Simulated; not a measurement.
# The hydrogen interstitial H_i (bond centre, by O) in Ga2O3 (R-3c) at charge −1

How does the lattice of Ga2O3 (R-3c) respond to H_i (bond centre, by O) at charge −1, and which states lie at the filling edge? The model is a cell of 80 host atoms with 1 H put in.

Method: plane-wave PAW DFT, PBEsol; relaxation and single points of a defect supercell at fixed charge in a uniform background.

**1. The starting structure**

The cell holds 81 atoms: 32 Ga, 48 O and 1 H. Cell: a = 10.665 Å, b = 10.665 Å, c = 10.665 Å, α = 55.9°, β = 55.9°, γ = 55.9°. It derives from Ga2O3 (space group R-3c). Nearest the centre at fractional (0.526, 0.352, 0.451): H81 at 0.00 Å, Ga1 at 0.96 Å, O48 at 0.97 Å, O15 at 2.22 Å, O47 at 2.29 Å, O29 at 2.35 Å, O20 at 2.35 Å, Ga53 at 2.36 Å. The cell carries charge −1.

Structure file:

```xyz
81
Lattice="5.0010 2.8873 8.9658 -5.0010 2.8873 8.9658 0.0000 -5.7747 8.9658" Properties=species:S:1:pos:R:3 pbc="T T T"
Ga    0.0000    0.0000   11.5084
Ga    0.0000    0.0000    8.6647
Ga    0.0000    0.0000    1.9403
Ga    0.0000    0.0000    4.7840
O     0.7571    1.5760    5.6036
O     0.9863   -1.4437    5.6036
O    -1.7434   -0.1323    5.6036
O    -0.7571   -1.5760    7.8451
O     1.7434    0.1323    7.8451
O    -0.9863    1.4437    7.8451
Ga    0.0000   -2.8873   15.9913
Ga    0.0000   -2.8873   13.1476
Ga    0.0000   -2.8873    6.4232
Ga    0.0000   -2.8873    9.2670
O     0.7571   -1.3114   10.0866
O     0.9863   -4.3310   10.0866
O    -1.7434   -3.0197   10.0866
O    -0.7571   -4.4633   12.3280
O     1.7434   -2.7550   12.3280
O    -0.9863   -1.4437   12.3280
Ga   -2.5005    1.4437   15.9913
Ga   -2.5005    1.4437   13.1476
Ga   -2.5005    1.4437    6.4232
Ga   -2.5005    1.4437    9.2670
O    -1.7434    3.0197   10.0866
O    -1.5142    0.0000   10.0866
O    -4.2439    1.3114   10.0866
O    -3.2576   -0.1323   12.3280
O    -0.7571    1.5760   12.3280
O    -3.4868    2.8873   12.3280
Ga   -2.5005   -1.4437   20.4742
Ga   -2.5005   -1.4437   17.6305
Ga   -2.5005   -1.4437   10.9061
Ga   -2.5005   -1.4437   13.7499
O    -1.7434    0.1323   14.5695
O    -1.5142   -2.8873   14.5695
O    -4.2439   -1.5760   14.5695
O    -3.2576   -3.0197   16.8109
O    -0.7571   -1.3114   16.8109
O    -3.4868    0.0000   16.8109
Ga    2.5005    1.4437   15.9913
Ga    2.5005    1.4437   13.1476
Ga    2.5005    1.4437    6.4232
Ga    2.5005    1.4437    9.2670
O     3.2576    3.0197   10.0866
O     3.4868    0.0000   10.0866
O     0.7571    1.3114   10.0866
O     1.7434   -0.1323   12.3280
O     4.2439    1.5760   12.3280
O     1.5142    2.8873   12.3280
Ga    2.5005   -1.4437   20.4742
Ga    2.5005   -1.4437   17.6305
Ga    2.5005   -1.4437   10.9061
Ga    2.5005   -1.4437   13.7499
O     3.2576    0.1323   14.5695
O     3.4868   -2.8873   14.5695
O     0.7571   -1.5760   14.5695
O     1.7434   -3.0197   16.8109
O     4.2439   -1.3114   16.8109
O     1.5142    0.0000   16.8109
Ga    0.0000    2.8873   20.4742
Ga    0.0000    2.8873   17.6305
Ga    0.0000    2.8873   10.9061
Ga    0.0000    2.8873   13.7499
O     0.7571    4.4633   14.5695
O     0.9863    1.4437   14.5695
O    -1.7434    2.7550   14.5695
O    -0.7571    1.3114   16.8109
O     1.7434    3.0197   16.8109
O    -0.9863    4.3310   16.8109
Ga    0.0000    0.0000   24.9572
Ga    0.0000    0.0000   22.1134
Ga    0.0000    0.0000   15.3891
Ga    0.0000    0.0000   18.2328
O     0.7571    1.5760   19.0524
O     0.9863   -1.4437   19.0524
O    -1.7434   -0.1323   19.0524
O    -0.7571   -1.5760   21.2938
O     1.7434    0.1323   21.2938
O    -0.9863    1.4437   21.2938
H     0.8712   -0.0653   11.9173
```

The host's dielectric constants go in as inputs: (4.48, 4.48, 4.34) for the electrons alone, (13.08, 13.08, 18.82) with the ions, computed on the host (DFPT, PBEsol).

The cell's shortest repeat is 10.0 Å.

**2. Relaxation, PBEsol**

Each atom starts 0.05 Å or so off its site in a random direction. Forces are taken at one point at (¼, ¼, ¼). The cell holds 1 electron more than the neutral one, with a uniform background that keeps it neutral on the whole.

The input, qm1.relax/input.yaml:

```yaml
crystal:
  lattice:
    - [2.50051634, 1.4436738, 4.48291352]
    - [-2.50051634, 1.4436738, 4.48291352]
    - [0.0, -2.88734754, 4.48291354]
  atoms:
    - { symbol: Ga, position: [0.85572467, 0.85572467, 0.85572467] }
    - { symbol: Ga, position: [0.64427533, 0.64427533, 0.64427533] }
    - { symbol: Ga, position: [0.14427533, 0.14427533, 0.14427533] }
    - { symbol: Ga, position: [0.35572467, 0.35572467, 0.35572467] }
    - { symbol: O, position: [0.75, 0.4472156, 0.0527844] }
    - { symbol: O, position: [0.4472156, 0.0527844, 0.75] }
    - { symbol: O, position: [0.0527844, 0.75, 0.4472156] }
    - { symbol: O, position: [0.25, 0.5527844, 0.9472156] }
    - { symbol: O, position: [0.9472156, 0.25, 0.5527844] }
    - { symbol: O, position: [0.5527844, 0.9472156, 0.25] }
  supercell: [2, 2, 2]
  defects:
    - { interstitial: { symbol: H, position: [0.526396, 0.352188, 0.450605] } }
total_charge: -1
basis:
  ecutwfc: 420
  xc_grid: 2
hamiltonian:
  xc: pbesol
  pseudopotentials: { kind: paw, paw: { folder: soft_1 }, xc_functional: pbe }
kpoints:
  mp_grid: { grid: [1, 1, 1], shift: [0.25, 0.25, 0.25] }
scf:
  occupations: { method: fixed }
  max_iter: 100
output:
  forces: true
  charged_corrections:
    epsilon: [4.48, 4.48, 4.34]
    static_epsilon: [13.08, 13.08, 18.82]
relax:
  f_tol: 0.02
  max_steps: 80
  random_displacement: { amplitude: 0.05, seed: 1951 }
checkpoint:
  write: "../qm1.relax.run"
  compress: false
  write_wavefunctions: true
  write_every: 100000
```

Command:

```
dft run input.yaml --threads 4 --pin off --max-ram 15073MiB --backend cpu --events-out ev --progress --plain --runs-dir out
```

Numbers of over 12 decimals in the logs are rounded to 6 here.

What it wrote:

```text
[... repeated set-up lines and file paths are left out, and long positions are rounded to six places ...]
Engine: dft, aarch64-unknown-linux-gnu
Pseudopotentials: kind: paw
Pseudopotential: Ga, paw, valence charge 13, recommended cutoff 420 eV (normal), soft_1/Ga.paw
Pseudopotential: O, paw, valence charge 6, recommended cutoff 420 eV (normal), soft_1/O.paw
Pseudopotential: H, paw, valence charge 1, recommended cutoff 420 eV (normal), soft_1/H.paw
Functional definition: PBEsol
  exchange = pbesol_x
  correlation = pbesol_c
Crystal: 81 atoms, lattice volume = 776.784 Å³
Basis set: ecut = 420 eV, 15215 PW (Γ), exchange–correlation on 144×144×144 points (8 copies of the dense FFT grid, shifted against one another)
Bands: 434, of which v1, the nominal top of the filled ones, is band 353 counted from 1 (352 counted from 0)
Symmetry: 1 space group operations
k-points: 1
Non-local potential: Ga, projectors of the file, l = 0: 2, l = 1: 2, l = 2: 3, l = 3: 1
Non-local potential: O, projectors of the file, l = 0: 2, l = 1: 2, l = 2: 1
Non-local potential: H, projectors of the file, l = 0: 2, l = 1: 1
PAW form: soft (Blöchl's): semilocal exchange-correlation on the pseudo side does not see the compensation charge
PAW frozen core: Ga, regenerated for the run's functional, and the local potential with it (the file was generated under x = pbe(κ = 0.804, μ = 0.219515), c = pbe(β = 0.066725))
PAW frozen core: O, regenerated for the run's functional, and the local potential with it (the file was generated under x = pbe(κ = 0.804, μ = 0.219515), c = pbe(β = 0.066725))
PAW one-centre angular grid: Ga, 590 points (default); XC on 64 Gauss nodes
PAW one-centre angular grid: O, 110 points (default); XC on 64 Gauss nodes
PAW one-centre angular grid: H, 110 points (default); XC on 64 Gauss nodes
Initial density: superposition of atomic densities (chi_scale 0.1, normalization cell, long waves kept (reshape's long-wave potential 0.08 eV rms))
Initial wavefunctions: pseudopotential atomic-orbital guess
Functional: x = pbesol(κ = 0.804, μ = 0.123457), c = pbesol(β = 0.046)
SCF iter   1: F=—  HF=-146737.653126 eV  |F-HF|=—  |Δ(HF+E_count)|=         —  Δρ=1.14e-1  dr2=4.25e1  ethr=3.10e-3  ⟨swp⟩=5.0  Hψ=1240  notcnv=0  defer=76
preconditioner: auto → Resta (q_TF=auto, 2.685 Å⁻¹)  ε∞=4.5  [insulator: Δε(μ)=1.356 eV  Ē_g=19.005 eV  n_scr=276 (ndim 8)  ℏωp=35.4 eV  f_vac=0.000  ε∞_Penn≈4.5]
SCF iter   2: F=—  HF=-146727.700497 eV  |F-HF|=—  |Δ(HF+E_count)|=    9.95e0  Δρ=5.27e-2  dr2=9.51e0  ethr=3.10e-3  ⟨swp⟩=2.0  Hψ=780  notcnv=0  defer=76
SCF iter   3: F=—  HF=-146724.215213 eV  |F-HF|=—  |Δ(HF+E_count)|=    3.49e0  Δρ=1.45e-2  dr2=1.12e0  ethr=1.35e-3  ⟨swp⟩=2.0  Hψ=713  notcnv=0  defer=79
SCF iter   4: F=—  HF=-146723.559744 eV  |F-HF|=—  |Δ(HF+E_count)|=   6.55e-1  Δρ=4.11e-3  dr2=1.15e-1  ethr=1.58e-4  ⟨swp⟩=3.0  Hψ=715  notcnv=0  defer=79
SCF iter   5: F=—  HF=-146723.636357 eV  |F-HF|=—  |Δ(HF+E_count)|=   7.66e-2  Δρ=2.47e-3  dr2=3.27e-2  ethr=1.63e-5  ⟨swp⟩=2.0  Hψ=713  notcnv=0  defer=79
SCF iter   6: F=—  HF=-146723.641681 eV  |F-HF|=—  |Δ(HF+E_count)|=   5.32e-3  Δρ=4.74e-4  dr2=1.72e-3  ethr=4.63e-6  ⟨swp⟩=2.0  Hψ=707  notcnv=0  defer=79
SCF iter   7: F=—  HF=-146723.641840 eV  |F-HF|=—  |Δ(HF+E_count)|=   1.59e-4  Δρ=3.78e-4  dr2=9.51e-4  ethr=2.43e-7  ⟨swp⟩=2.0  Hψ=789  notcnv=0  defer=79
SCF iter   8: F=—  HF=-146723.641734 eV  |F-HF|=—  |Δ(HF+E_count)|=   1.06e-4  Δρ=7.60e-5  dr2=4.03e-5  ethr=1.35e-7  ⟨swp⟩=3.0  Hψ=714  notcnv=0  defer=79
SCF iter   9: F=-146723.641747 eV  HF=-146723.641751 eV  |F-HF|=3.78e-6  |Δ(HF+E_count)|=   1.65e-5  Δρ=3.30e-5  dr2=6.92e-6  ethr=1.42e-9  ⟨swp⟩=5.0  Hψ=1658  notcnv=0
SCF 1 converged in 9 iterations: F = -146723.641747 eV  dr2 = 6.92e-6
  greatest PAW one-centre occupation: 0.998 electrons in one spin orbital (limit 2), on the Ga atom at site 13 (counted from 0), in its partial waves of l = 2
relax step   1: F+E_penalty+E_count = -146723.64174680 eV  Δ(F+E_penalty+E_count) = +0.000e0 eV  max|allowed force component| = 3.825e1 eV/Å  Δτ_max = 0.0000 Å  (9 SCF iters, dr2 threshold 1.00e-5 eV, accepted)
[... the SCF cycles and remarks between the steps are left out from here to the last step ...]
relax step   2: F+E_penalty+E_count = -146730.90633110 eV  Δ(F+E_penalty+E_count) = -7.265e0 eV  max|allowed force component| = 1.525e1 eV/Å  Δτ_max = 0.1312 Å  (6 SCF iters, dr2 threshold 1.00e-4 eV, accepted)
relax step   3: F+E_penalty+E_count = -146733.69165158 eV  Δ(F+E_penalty+E_count) = -2.785e0 eV  max|allowed force component| = 5.846e0 eV/Å  Δτ_max = 0.1589 Å  (6 SCF iters, dr2 threshold 1.00e-4 eV, accepted)
relax step   4: F+E_penalty+E_count = -146734.70810841 eV  Δ(F+E_penalty+E_count) = -1.016e0 eV  max|allowed force component| = 1.707e0 eV/Å  Δτ_max = 0.2000 Å  (6 SCF iters, dr2 threshold 1.00e-4 eV, accepted)
relax step   5: F+E_penalty+E_count = -146734.99935591 eV  Δ(F+E_penalty+E_count) = -2.912e-1 eV  max|allowed force component| = 1.587e0 eV/Å  Δτ_max = 0.1953 Å  (6 SCF iters, dr2 threshold 1.00e-4 eV, accepted)
relax step   6: F+E_penalty+E_count = -146735.18333951 eV  Δ(F+E_penalty+E_count) = -1.840e-1 eV  max|allowed force component| = 1.775e0 eV/Å  Δτ_max = 0.2000 Å  (5 SCF iters, dr2 threshold 1.00e-4 eV, accepted)
relax step   7: F+E_penalty+E_count = -146735.37761842 eV  Δ(F+E_penalty+E_count) = -1.943e-1 eV  max|allowed force component| = 2.000e0 eV/Å  Δτ_max = 0.1950 Å  (5 SCF iters, dr2 threshold 1.00e-4 eV, accepted)
relax step   8: F+E_penalty+E_count = -146735.61073000 eV  Δ(F+E_penalty+E_count) = -2.331e-1 eV  max|allowed force component| = 1.324e0 eV/Å  Δτ_max = 0.2000 Å  (6 SCF iters, dr2 threshold 1.00e-4 eV, accepted)
relax step   9: F+E_penalty+E_count = -146735.83189161 eV  Δ(F+E_penalty+E_count) = -2.212e-1 eV  max|allowed force component| = 9.790e-1 eV/Å  Δτ_max = 0.2000 Å  (6 SCF iters, dr2 threshold 1.00e-4 eV, accepted)
relax step  10: F+E_penalty+E_count = -146735.93234921 eV  Δ(F+E_penalty+E_count) = -1.005e-1 eV  max|allowed force component| = 3.951e-1 eV/Å  Δτ_max = 0.2000 Å  (5 SCF iters, dr2 threshold 1.00e-4 eV, accepted)
relax step  11: F+E_penalty+E_count = -146735.91634516 eV  Δ(F+E_penalty+E_count) = +1.600e-2 eV  max|allowed force component| = 4.441e-1 eV/Å  Δτ_max = 0.2000 Å  (6 SCF iters, dr2 threshold 2.54e-5 eV, rejected (line search))
relax step  12: F+E_penalty+E_count = -146735.95711146 eV  Δ(F+E_penalty+E_count) = -2.476e-2 eV  max|allowed force component| = 2.589e-1 eV/Å  Δτ_max = 0.0983 Å  (9 SCF iters, accepted)
relax step  13: F+E_penalty+E_count = -146735.96746447 eV  Δ(F+E_penalty+E_count) = -1.035e-2 eV  max|allowed force component| = 8.751e-2 eV/Å  Δτ_max = 0.1000 Å  (5 SCF iters, dr2 threshold 1.09e-5 eV, accepted)
relax step  14: F+E_penalty+E_count = -146735.96867843 eV  Δ(F+E_penalty+E_count) = -1.214e-3 eV  max|allowed force component| = 6.786e-2 eV/Å  Δτ_max = 0.0458 Å  (6 SCF iters, dr2 threshold 8.75e-7 eV, accepted)
relax step  15: F+E_penalty+E_count = -146735.97014407 eV  Δ(F+E_penalty+E_count) = -1.466e-3 eV  max|allowed force component| = 5.963e-3 eV/Å  Δτ_max = 0.0154 Å  (6 SCF iters, dr2 threshold 5.26e-7 eV, accepted)
iter 1 solved again at ethr=1.37e-11 eV; its pass at ethr=3.10e-3 eV (dr2=9.69e-8 eV) is discarded
SCF iter   1: F=—  HF=-146735.970117 eV  |F-HF|=—  |Δ(HF+E_count)|=         —  Δρ=4.06e-6  dr2=9.70e-8  ethr=1.37e-11  ⟨swp⟩=1.0  Hψ=1087  notcnv=0  defer=77
SCF iter   2: F=-146735.970144 eV  HF=-146735.970144 eV  |F-HF|=3.41e-9  |Δ(HF+E_count)|=   2.74e-5  Δρ=1.80e-6  dr2=2.49e-8  ethr=1.37e-11  ⟨swp⟩=4.0  Hψ=1157  notcnv=0
SCF 16 converged in 2 iterations: F = -146735.970144 eV  dr2 = 2.49e-8
relax step  16: F+E_penalty+E_count = -146735.97014410 eV  Δ(F+E_penalty+E_count) = -3.411e-8 eV  max|allowed force component| = 5.972e-3 eV/Å  Δτ_max = 0.0000 Å  (2 SCF iters, accepted)
NSCF: frozen V_eff on 1 k-points
the band table was solved once a step of the walk had ended and its energy, with any forces and stress, was formed, with the checks that follow a solve (1637 applications of the Hamiltonian). They found nothing against the state; [...]
SCF converged after 2 iterations
Free energy (F): -146735.970144 eV
Harris-Foulkes:  -146735.970144 eV  (|F-HF|=3.41e-9)
Internal energy: -146735.970144 eV  (E = F + TS)
E sigma→0 (E₀):  -146735.970144 eV
Fermi energy:    12.092503 eV
--- Per-component energies (eV) ---
  E_band       = -29.057916
  E_kinetic    = 11755.964945
  E_local      = -51289.632297  (includes V_loc(G=0)·N_el)
  E_nonlocal   = -227.229712
  E_hartree    = 30759.230361
  E_xc         = -5401.910698
  E_vxc        = -6158.304331  (∫ρ·V_xc dr)
  E_paw        = -70305.363069  (= ΣΔE_a)
  E_vpaw       = -15628.346170  (= ΣTr[D̂ρ^β])
  E_aug_tail   = 0.030398  (compensation charges beyond the density's cutoff)
  E_ewald      = -62056.369223
  E_core_change = 29.309151  (= ΣΔE_core)
  E_smearing   = -0.000000  (= −TS)
  E_closure    = 0.000000  (closes the sum)
  E_deformation_potential = -18.576816  (in the stress; not in F)
  Σ components = -146735.970144   (vs F -146735.970144, Δ=0.00e0)
--- Forces (eV/Å), atoms counted from 1 ---
  atom   1  Ga    -0.00443526     0.00199994     0.00301113
  atom   2  Ga    -0.00312302     0.00077880    -0.00213271
  [... 12 atoms left out ...]
  atom  15  O     -0.00056446    -0.00035998    -0.00051450
  [... 4 atoms left out ...]
  atom  20  O      0.00171931     0.00078582     0.00050895
  [... 8 atoms left out ...]
  atom  29  O      0.00121849    -0.00177420    -0.00031202
  [... 12 atoms left out ...]
  atom  42  Ga    -0.00023126     0.00122403    -0.00378744
  [... 4 atoms left out ...]
  atom  47  O     -0.00176611    -0.00025588     0.00116810
  atom  48  O      0.00563391     0.00462386     0.00009102
  [... 4 atoms left out ...]
  atom  53  Ga     0.00248206    -0.00195547    -0.00037426
  atom  54  Ga    -0.00243688    -0.00184916     0.00248227
  [... 26 atoms left out ...]
  atom  81  H     -0.00597175     0.00020885    -0.00359227
  max |Σ_I F_I| component: 6.81e-5 eV/Å
--- Charged-cell corrections in eV (Makov–Payne, q = -1.000 e, ε = [13.080, 13.080, 18.820]) ---
  F (periodic)     = -146735.970144  (uncorrected; the corrections below are reported, never added to it)
  E_corr1          = +0.153049  (monopole, q²α_M/2ε̄L, of the cell on which ε is isotropic)
  F Makov-Payne    = -146735.817095  (F + E_corr1; no measured alignment; for a localised charge, not one spread in a band: unchecked)
  no potential alignment in this run, which stands beside a crystal: run the host's input off dft write-host-input, and read the two finished runs by dft place-levels (neither reads a slab, a wire or a sheet, whose cell leaves a vacuum)
--- Band table (eV) ---
  k-point 0: bands = ["-10.4109", "-9.7731", "-9.3704", "-9.1083", [... 426 left out ...] "20.6808", "20.7222", "20.8689", "20.9024"]
--- Relaxed structure (16 steps of the walk, 15 accepted, 0 SCFs on fresh bases) ---
  F+E_penalty+E_count = -146735.97014410 eV   max|allowed force component| = 5.972e-3 eV/Å
  atoms:
    - { symbol: Ga, position: [0.411349, 0.437119, 0.417248] }
    - { symbol: Ga, position: [0.318487, 0.319902, 0.319340] }
    [... 12 atoms left out ...]
    - { symbol: O, position: [0.374129, 0.224258, 0.524933] }
    [... 4 atoms left out ...]
    - { symbol: O, position: [0.276013, 0.473721, 0.621120] }
    [... 8 atoms left out ...]
    - { symbol: O, position: [0.469910, 0.627210, 0.274030] }
    [... 12 atoms left out ...]
    - { symbol: Ga, position: [0.831160, 0.325811, 0.314436] }
    [... 4 atoms left out ...]
    - { symbol: O, position: [0.521998, 0.377553, 0.220154] }
    - { symbol: O, position: [0.615684, 0.302731, 0.462260] }
    [... 4 atoms left out ...]
    - { symbol: Ga, position: [0.565381, 0.068062, 0.578660] }
    - { symbol: Ga, position: [0.689660, 0.160741, 0.692864] }
    [... 26 atoms left out ...]
    - { symbol: H, position: [0.574274, 0.364134, 0.531687] }
```

Elapsed: 5.1 min, on 4 threads of Arm Neoverse V1, shared host; peak memory 2.2 GiB; 19 min of CPU time.

Relaxation path:

```tsv
step	energy less that of the first step (eV)	largest force component (eV/Å)
1	0.0000	38.2504
2	-7.2646	15.2470
3	-10.0499	5.8465
4	-11.0664	1.7066
5	-11.3576	1.5871
6	-11.5416	1.7751
7	-11.7359	2.0001
8	-11.9690	1.3236
9	-12.1901	0.9790
10	-12.2906	0.3951
11	-12.2746	0.4441
12	-12.3154	0.2589
13	-12.3257	0.0875
14	-12.3269	0.0679
15	-12.3284	0.0060
16	-12.3284	0.0060
```

Relaxation step 11 was tried and not accepted.

The atoms that moved most (Å, from the sites as typed, ahead of the random displacement, the mean shift of all atoms taken out):

```tsv
atom	dx	dy	dz	length
H81	0.183	-0.293	1.260	1.307
O48	-0.175	0.118	0.048	0.216
Ga1	-0.126	0.043	-0.163	0.211
Ga54	0.148	-0.099	0.084	0.197
O57	0.054	0.105	-0.124	0.171
O56	0.053	-0.080	0.024	0.099
Ga42	0.030	0.084	0.042	0.098
O26	-0.049	-0.019	-0.069	0.086
```

The largest force component ends at 0.0060 eV/Å, within the tolerance of 0.02 eV/Å. The energy fell by 12.33 eV, counted from the randomly displaced start.

Neighbours of H81 at the end:

```tsv
atom	distance (Å)
O48	1.012
O57	1.705
Ga54	2.092
Ga1	2.216
O66	2.299
Ga42	2.395
O20	2.465
Ga73	2.505
```

(Part 1 of 2 ends here.)

[Logs are printed without paths, hosts, clocks, repeated set-up lines and the standing remarks that a program may print on its own settings, such as how far it seeks lower states.]

[Hosts, paths, dates, database ids (printed as entryN), source tags and the programs' standing remarks are cut or masked in the printed files.]

[A defect's name tells the site on which it was built; relaxed atoms can leave that site.]

[For some hosts the program warned that the k-mesh of the response run may be too coarse for force constants and the static dielectric constant; such warnings are not shown here.]
